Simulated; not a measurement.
# Lattice dynamics of SmZn (Pm-3m), part 2 of 2

How does SmZn (Pm-3m) vibrate, and is this structure a minimum?

DFT PBEsol, scalar-relativistic, plane waves, PAW.

So far. Step 5 (The orders compared): The start carried on is the antiferromagnetic, q = (0, 0, 0.5) one. Step 7 (Relaxing to small forces for the phonons): The forces vanish by symmetry and the pressure is -0.001 GPa, within the tolerances set. The cell now holds 23.76 Å³/atom. Within 0.01 Å the structure now has space group P4/mmm, not the Pm-3m of the start. The relaxed cell has a = 3.603, c = 3.661 Å (conventional setting).

In doubt: a part-filled 4f shell, where there is one, can sit in one of many states, so energies may not be the lowest and differences between runs may mislead; derivatives with an open 4f shell can jump between states, which bears on forces and vibrations.

## 8. Zone-centre response

The zone centre comes first: it holds the modes that light can see, as far as symmetry allows. No field response is asked, since the mesh shows no gap.

Input file input.yaml:

```yaml
crystal:
  lattice:
    - [3.6028211507, 0.0, 0.0]
    - [0.0, 3.6028211507, 0.0]
    - [0.0, 0.0, 7.3219626529]
  atoms:
    - { symbol: Sm, position: [0.0, 0.0, 0.0], spin: 6.23 }
    - { symbol: Sm, position: [0.0, 0.0, 0.5], spin: -6.23 }
    - { symbol: Zn, position: [0.5, 0.5, 0.25] }
    - { symbol: Zn, position: [0.5, 0.5, 0.75] }
kpoints:
  mp_grid: { grid: [12, 12, 6] }
hamiltonian:
  xc: pbesol
scf:
  occupations: { method: gaussian, width: 0.15 }
output:
  eigenvalues: true
  populations: true
magnetization:
  spin_polarized: true
phonons:
  method: dfpt
```

Command:

```bash
$ dft run input.yaml --threads 8 --pin off --max-ram 14336MiB --backend cpu --events-out ev --progress --plain --runs-dir out
```

Numbers of over 12 decimals in the logs are rounded to 6 here.

The program printed:

```text
[...]
zone centre: on kpoints.mp_grid the ground state, and the responses unless they are solved on pairs of k-points, stand on 196 of the mesh's 864 k-points, reduced under 4 symmetry operations, with k and −k counted as one. Each operation leaves every solved displacement unchanged or reverses it
[...]
Crystal: 4 atoms, lattice volume = 95.041 Å³
Basis set: ecut = 420 eV, 1849 PW (Γ), exchange–correlation on 50×50×100 points (8 copies of the dense FFT grid, shifted against one another)
Bands: 42, of which v1, the nominal top of the filled ones, is band 28 counted from 1 (27 counted from 0)
Symmetry: 16 space group operations
[...]
k-points: 112 of 864
[...]
Starting moments: Σ|m| = 12.46 μB on 2 of 4 sites
[...]
SCF 1 converged in 13 iterations: F = -22852.459483 eV  dr2 = 9.91e-9
[...]
a single point of the input's cell can leave the moments in the input for a lower state (scf.lower_state_search): this run first made a single point of its cell. This run's own SCFs start from the density of the state that the single point found, with the moments in the input. The single point stayed on the moments in the input.
k-points: 196 of 864 (irreducible under 4 space group operations, time reversal used)
[...]
Stability of the state it starts from, as read at its close in the collinear treatment: not read negative (Ritz values of 1 − χ₀K, real part plus size of imaginary part, from 0.60 to 0.65, by its mixing steps under the symmetry group of the SCF that read it); its run was given moments
[...]
SCF iter   1: F=—  HF=-22852.459483 eV  |F-HF|=—  |Δ(HF+E_count)|=         —  Δρ=7.27e-7 (↑7.27e-7 ↓7.27e-7)  dr2=3.34e-9  dr2_m=4.96e-11  M=0.000 μB ∫|m|=11.891 μB  β_m=0.65  ethr=5.46e-8  ⟨swp⟩=4.0  Hψ=57499  notcnv=0
eigensolver tolerance schedule: the retry pair's looser diagonalisation over-reported the residual by 9168.08 of it (diagonalisation noise at 0.19 of the residual, at the tolerance the schedule requests for it); recorded, not acted on — ethr = c·dr2/N_el stays at c = 1.0e-1
[...]
SCF iter   2: F=—  HF=-22852.459483 eV  |F-HF|=—  |Δ(HF+E_count)|=   3.38e-8  Δρ=4.55e-7 (↑4.55e-7 ↓4.55e-7)  dr2=1.40e-9  dr2_m=1.40e-11  M=0.000 μB ∫|m|=11.891 μB  β_m=0.65  ethr=5.96e-12  ⟨swp⟩=3.3  Hψ=18796  notcnv=0
[...]
SCF iter   8: F=-22852.459483 eV  HF=-22852.459483 eV  |F-HF|=0.00e0  |Δ(HF+E_count)|=    0.00e0  Δρ=8.37e-9 (↑8.37e-9 ↓8.37e-9)  dr2=1.61e-13  dr2_m=2.46e-14  M=0.000 μB ∫|m|=11.891 μB  ethr=1.00e-12  ⟨swp⟩=4.1  Hψ=30009  notcnv=0
SCF 2 converged in 8 iterations: F = -22852.459483 eV  dr2 = 1.61e-13
DFPT response loops at Γ: preconditioner auto → Kerker (q_TF=auto, 2.498 Å⁻¹) (partly filled bands, converged f_vac=0.000); β = 1.00, the filter's whole step (`scf.mixing.beta` (0.30) is not read by the response loops under this deck's `scf.mixing.preconditioner`; to damp them name `kerker` or `kerker_dos`, under which they read `scf.mixing.beta`, and type it under 1.00, their step now; both keys bind the ground state too); Broyden in place of MSR1
SCF converged after 8 iterations
Magnetization: 0.0000 μB (28.0000 up, 28.0000 down)
Absolute magnetization: 11.9013 μB (∫|ρ↑−ρ↓|, with the PAW one-centre terms)
[...]
Per-site moments (μB) at R_I (Å): [(5.659457, 1.294018), (-5.659457, 1.294018), (1.1073668203549816e-15, 1.294018), (-1.1788022039310987e-15, 1.294018)]
Free energy (F): -22852.459483 eV
[...]
Internal energy: -22852.290004 eV  (E = F + TS)
E sigma→0 (E₀):  -22852.374743 eV
Entropy (-TS):   -0.169479 eV (-42.370 meV/atom)
Fermi energy:    11.573814 eV
[...]
--- Band table (eV; the first three rows and the last of 392) ---
  k-point 0 ↑: bands = [... 24 lower, 11.3023, 11.4033, 11.4903, 11.4903, 11.6801, 11.9146, 12.7306, 13.4628, ... 10 higher]
  k-point 1 ↑: bands = [... 24 lower, 11.3002, 11.4017, 11.4890, 11.4890, 11.6912, 11.9098, 12.7093, 13.5583, ... 10 higher]
  k-point 2 ↑: bands = [... 24 lower, 11.2962, 11.3988, 11.4865, 11.4865, 11.7140, 11.7818, 12.6661, 13.8105, ... 10 higher]
  k-point 195 ↓: bands = [... 24 lower, 11.0263, 11.2568, 11.2568, 11.3517, 11.6015, 11.7145, 11.7145, 13.2534, ... 10 higher]
--- Phonons (Γ-DFPT): 6 representative perturbations + reference, on 196 of 864 k-points (Σ response iterations 41) ---
  k mesh reduced under 4 symmetry operations, with k and −k counted as one. Each operation leaves every solved displacement unchanged or reverses it
  ASR residual: 5.097e-5 → 0.000e0 eV/Å²; symmetrization residual: 1.627e-6 eV/Å²
  ASR residual per site (eV/Å²): 1.04e-5 5.10e-5 4.39e-6 4.39e-6
  Γ frequencies (cm⁻¹): 0.00 0.00 0.00 77.29 77.29 95.70 96.48 116.70 116.70 132.87 132.87 135.09
  non-analytic LO–TO correction: not included (Born effective charges unavailable; polar crystals: no LO–TO splitting at Γ)
--- Löwdin populations: 4 sites ---
  site symbol       q [e]    m [muB]
     0     Sm     16.9060     6.0090
     1     Sm     16.9060    -6.0090
     2     Zn     10.8996    -0.0000
     3     Zn     10.8996    -0.0000
  spilling = 0.006943 (of n_electrons = 56.000000)
```

It took 3.6 min on 8 threads of Intel Xeon Platinum 8259CL at 2.50GHz (Skylake/Cascade Lake), shared host; peak memory 4.2 GiB.

In the SCF lines HF is the Harris–Foulkes energy and dr2 the Hartree energy of the density residual, in eV; the loop may stop once dr2 is under the threshold and the program's other checks hold. Hψ counts applications of the Hamiltonian.

This step gave:

```
site moments                                            : 5.659, -5.659, 1.11e-15, -1.18e-15 μB
sum-rule residual before enforcement                    : 5.10e-5 eV/Å²
highest optical mode at the zone centre (no LO-TO term) : 135.1 cm⁻¹
lowest optical zone-centre mode                         : 77.29 cm⁻¹
```

Patterns of degenerate modes are one choice out of their space. The modes at Γ (shares of kinetic energy by element, %):

| mode | frequency (cm⁻¹) | Sm % | Zn % |
| --- | --- | --- | --- |
| 1 | 0.0 | 70 | 30 |
| 2 | 0.0 | 70 | 30 |
| 3 | 0.0 | 70 | 30 |
| 4 | 77.3 | 100 | 0 |
| 5 | 77.3 | 100 | 0 |
| 6 | 95.7 | 100 | 0 |
| 7 | 96.5 | 0 | 100 |
| 8 | 116.7 | 0 | 100 |
| 9 | 116.7 | 0 | 100 |
| 10 | 132.9 | 30 | 70 |
| 11 | 132.9 | 30 | 70 |
| 12 | 135.1 | 30 | 70 |

Displacements in mode 4 (77.3 cm⁻¹), the largest set to 1:
```
Sm1 -1.00  0.00  0.00
Sm2  1.00  0.00  0.00
Zn3  0.00  0.00  0.00
Zn4  0.00  0.00  0.00
```

Displacements in mode 7 (96.5 cm⁻¹), the largest set to 1:
```
Sm1  0.00  0.00  0.00
Sm2  0.00  0.00  0.00
Zn3  0.00  0.00  1.00
Zn4  0.00  0.00 -1.00
```

Before it was imposed, the acoustic sum rule was missed by 5.1e-5 eV/Å². Small misses are needed for a sound result but don't prove that mesh and cutoff are converged. The lowest optical mode is real, 77.3 cm⁻¹.

## 9. Response at finite wavevector

The mesh has a single point along some directions, so zone-edge points there are not solved. Linear response on a 2×2×1 q mesh gives force constants as far as a supercell of that size would.

input.yaml, as its differences from that of step 8:

```diff
@@ -23 +23,9 @@
   method: dfpt
+  qmesh: [2, 2, 1]
+  temperatures: { t_max: 1000, t_step: 50 }
+  qpath:
+    path:
+      - [[0.0, 0.0, 0.0], [0.0, 0.5, 0.0], [0.5, 0.5, 0.0], [0.0, 0.0, 0.0], [0.0, 0.0, 1.0], [0.0, 0.5, 1.0], [0.5, 0.5, 1.0], [0.0, 0.0, 1.0]]
+      - [[0.0, 0.5, 0.0], [0.0, 0.5, 1.0]]
+      - [[0.5, 0.5, 0.0], [0.5, 0.5, 1.0]]
+    npoints: 10
```

The program printed:

```text
[...]
Crystal: 4 atoms, lattice volume = 95.041 Å³
Basis set: ecut = 420 eV, 1849 PW (Γ), exchange–correlation on 50×50×100 points (8 copies of the dense FFT grid, shifted against one another)
Bands: 42, of which v1, the nominal top of the filled ones, is band 28 counted from 1 (27 counted from 0)
Symmetry: 16 space group operations
[...]
k-points: 112 of 864
[...]
Starting moments: Σ|m| = 12.46 μB on 2 of 4 sites
[...]
SCF 1 converged in 13 iterations: F = -22852.459483 eV  dr2 = 9.91e-9
[...]
SCF iter   6: F=-22852.459483 eV  HF=-22852.459483 eV  |F-HF|=3.64e-12  |Δ(HF+E_count)|=    0.00e0  Δρ=3.23e-8 (↑3.23e-8 ↓3.23e-8)  dr2=1.23e-12  dr2_m=4.06e-13  M=0.000 μB ∫|m|=11.891 μB  ethr=1.00e-12  ⟨swp⟩=4.9  Hψ=20304  notcnv=0
SCF 2 converged in 6 iterations: F = -22852.459483 eV  dr2 = 1.23e-12
phonons: the bands overlap, so this run is a metal and interpolates without the dipole-dipole term. If the crystal is really an insulator or semiconductor, its LO-TO splitting is missing
NSCF: frozen V_eff on 112 k-points
WARN: eigensolver did not converge in 10 slots of this pass, the one above among them; of largest residual over every band (σ=↑ k=98): 1 band(s) unlocked (lowest unlocked band 41, counted from 0; max residual 1.63e-3 eV among the unlocked bands, 1.63e-3 eV over every band); of lowest unlocked band (σ=↑ k=48): band 41
[...]
DFPT response loops at q = (0, 0, 0) (fractional): preconditioner auto → Kerker (q_TF=auto, 2.498 Å⁻¹) (partly filled bands, converged f_vac=0.000); β = 1.00, the filter's whole step (`scf.mixing.beta` (0.30) is not read by the response loops under this deck's `scf.mixing.preconditioner`; to damp them name `kerker` or `kerker_dos`, under which they read `scf.mixing.beta`, and type it under 1.00, their step now; both keys bind the ground state too); Broyden in place of MSR1
[...]
SCF converged after 6 iterations
Magnetization: 0.0000 μB (28.0000 up, 28.0000 down)
Absolute magnetization: 11.9013 μB (∫|ρ↑−ρ↓|, with the PAW one-centre terms)
[...]
Per-site moments (μB) at R_I (Å): [(5.659457, 1.294018), (-5.659457, 1.294018), (9.046591196044505e-16, 1.294018), (-9.838437362649502e-16, 1.294018)]
Free energy (F): -22852.459483 eV
[...]
Internal energy: -22852.290004 eV  (E = F + TS)
E sigma→0 (E₀):  -22852.374743 eV
Entropy (-TS):   -0.169479 eV (-42.370 meV/atom)
Fermi energy:    11.573814 eV
[...]
--- Band table (eV; the first three rows and the last of 224) ---
  k-point 0 ↑: bands = [... 24 lower, 11.3023, 11.4033, 11.4903, 11.4903, 11.6801, 11.9146, 12.7306, 13.4628, ... 10 higher]
  k-point 1 ↑: bands = [... 24 lower, 11.3002, 11.4017, 11.4890, 11.4890, 11.6912, 11.9098, 12.7093, 13.5583, ... 10 higher]
  k-point 2 ↑: bands = [... 24 lower, 11.2962, 11.3988, 11.4865, 11.4865, 11.7140, 11.7818, 12.6661, 13.8105, ... 10 higher]
  k-point 111 ↓: bands = [... 24 lower, 11.0263, 11.2568, 11.2568, 11.3517, 11.6015, 11.7145, 11.7145, 13.2534, ... 10 higher]
--- Phonons (Γ-DFPT): 6 representative perturbations + reference (Σ response iterations 21) ---
  ASR residual: 3.886e-5 → 0.000e0 eV/Å²; symmetrization residual: 1.671e-6 eV/Å²
  ASR residual per site (eV/Å²): 3.89e-5 1.13e-5 2.78e-6 2.78e-6
[...]
--- Phonons (arbitrary-q DFPT): 3 irreducible q on the 2×2×1 mesh ---
  q = [0.0000, 0.0000, 0.0000] (star 1, of the zone-centre solve; hermiticity 8.23e-7, symmetrization 1.56e-12): -0.00 -0.00 -0.00 77.29 77.29 95.70 96.48 116.70 116.70 132.87 132.87 135.09
  q = [0.0000, -0.5000, 0.0000] (star 2, 9 solved perturbations on 196 of 864 k-point pairs; hermiticity 2.25e-6, symmetrization 9.70e-14): 28.27 28.38 65.00 76.44 76.60 93.87 95.40 117.34 117.85 119.82 120.08 121.51
  q = [-0.5000, -0.5000, 0.0000] (star 1, 6 solved perturbations in 924 linear systems a pass and spin channel, the states on 196 of 864 k-point pairs; hermiticity 2.43e-6, symmetrization 1.68e-11): 28.28 28.28 64.09 94.34 94.42 94.42 98.10 101.03 101.03 119.63 120.09 120.09
  sum rule: each row above includes the acoustic sum rule's correction from the zone centre's row sums; it moved no ω² by more than (0.27 cm⁻¹)²
  mesh force constants: q→R imaginary residual 9.98e-18; ASR residual 3.886e-5 → 0.000e0 eV/Å²; symmetrization residual 1.776e-15 eV/Å²
  interpolated dispersion: 93 rows × 12 modes
  density of states and harmonic sums: on the 18×18×9 q-mesh, interpolated from the force constants of a 2×2×1 supercell (no non-analytic term)
  largest difference from the sums on the solved wave vectors: F 1.49e-1 eV, S 2.13e-4 and C_V 6.45e-5 eV/K
  zero-point energy: 0.066763 eV/cell   skipped modes (ω ≤ 0): 3   left out of the sums: 8.57e-5 of the cell's modes: C_V's classical limit lies that fraction below 3 k_B per atom; for a crystal, a wire or a layer, F and S can be off by more, and a phonons.interpolated_qmesh denser along its periods is the remedy for the sampling
--- Löwdin populations: 4 sites ---
  site symbol       q [e]    m [muB]
     0     Sm     16.9060     6.0090
     1     Sm     16.9060    -6.0090
     2     Zn     10.8996    -0.0000
     3     Zn     10.8996    -0.0000
  spilling = 0.006943 (of n_electrons = 56.000000)
```

Run time: 6.6 min. Hardware: 8 threads; peak memory 4.6 GiB.

Numbers from this step:

```
site moments                                                  : 5.659, -5.659, 9.05e-16, -9.84e-16 μB
sum-rule residual before enforcement                          : 3.89e-5 eV/Å²
lowest mode on the q mesh (acoustic modes at Γ apart)         : 28.27 cm⁻¹
highest frequency at a solved wavevector (no LO-TO term at Γ) : 135.1 cm⁻¹
```

Frequencies (cm⁻¹) solved at each irreducible wavevector; negative means imaginary. Frequencies by wavevector, by row:

| q in reciprocal lattice units | star | mode 1 | mode 2 | mode 3 | mode 4 | mode 10 | mode 11 | mode 12 |
| --- | --- | --- | --- | --- | --- | --- | --- | --- |
| 0 0 0 | 1 | 0 | 0 | 0 | 77.3 | 132.9 | 132.9 | 135.1 |
| 0 -0.5 0 | 2 | 28.3 | 28.4 | 65 | 76.4 | 119.8 | 120.1 | 121.5 |
| -0.5 -0.5 0 | 1 | 28.3 | 28.3 | 64.1 | 94.3 | 119.6 | 120.1 | 120.1 |

Symmetry leaves 3 wavevectors to solve. The lowest mode among them, the acoustic zeros apart, lies at q = (0, -0.5, 0) and is real, 28.3 cm⁻¹.

## 10. Summary of results

```yaml
space_group_after_relaxation_within_0p01_a: P4/mmm
volume_per_atom: 23.8 Å³
electronic_character: no gap on this mesh
highest_optical_mode_at_the_zone_centre_no_lo_to_term: 135 cm⁻¹
lowest_optical_zone_centre_mode: 77.3 cm⁻¹
lowest_mode_on_the_q_mesh_acoustic_modes_at_gamma_apart: 28.3 cm⁻¹
imaginary_modes_on_the_2x2x1_q_mesh: none
net_magnetic_moment_of_the_cell_as_run: 0 μB
```

What this shows: The structure is a minimum as far as tested: no mode is imaginary at the 3 irreducible wavevectors of the 2×2×1 mesh, and the softest away from the acoustic zeros lies at 28 cm⁻¹. The optical modes at Γ span 77 to 135 cm⁻¹. The highest mode in this list at Γ, 135.1 cm⁻¹, has its largest share on Zn (70 % of the kinetic energy). The q mesh is too sparse to interpolate, so only the solved wavevectors are given. The magnetic order is imposed (antiferromagnetic, q = (0, 0, 0.5), in the reciprocal basis of the primitive cell) and the runs use its cell of 4 atoms, a multiple of the chemical cell, so that Γ here also holds zone-boundary modes of the chemical cell; it can lower the symmetry of the database entry. The magnetic state is the one that the run reached from its starting moments; a lower one was not ruled out. With no gap, or one that is small against the smearing, the frequencies hang on the k mesh and the smearing, most of all near Kohn anomalies. The 4f shell is treated without a U, so valence and screening may be off. Spin-orbit coupling is left out, which can matter for the heavy elements here. A phonon run warned that its eigensolver left some bands unconverged in a pass. These are harmonic frequencies at zero temperature: anharmonic shifts, linewidths and thermal expansion are left out.

[Logs are printed without paths, hosts, clocks, repeated set-up lines and the standing remarks that a program may print on its own settings, such as how far it seeks lower states.]

[Hosts, paths, dates, database ids (printed as entryN), source tags and the programs' standing remarks are cut or masked in the printed files.]
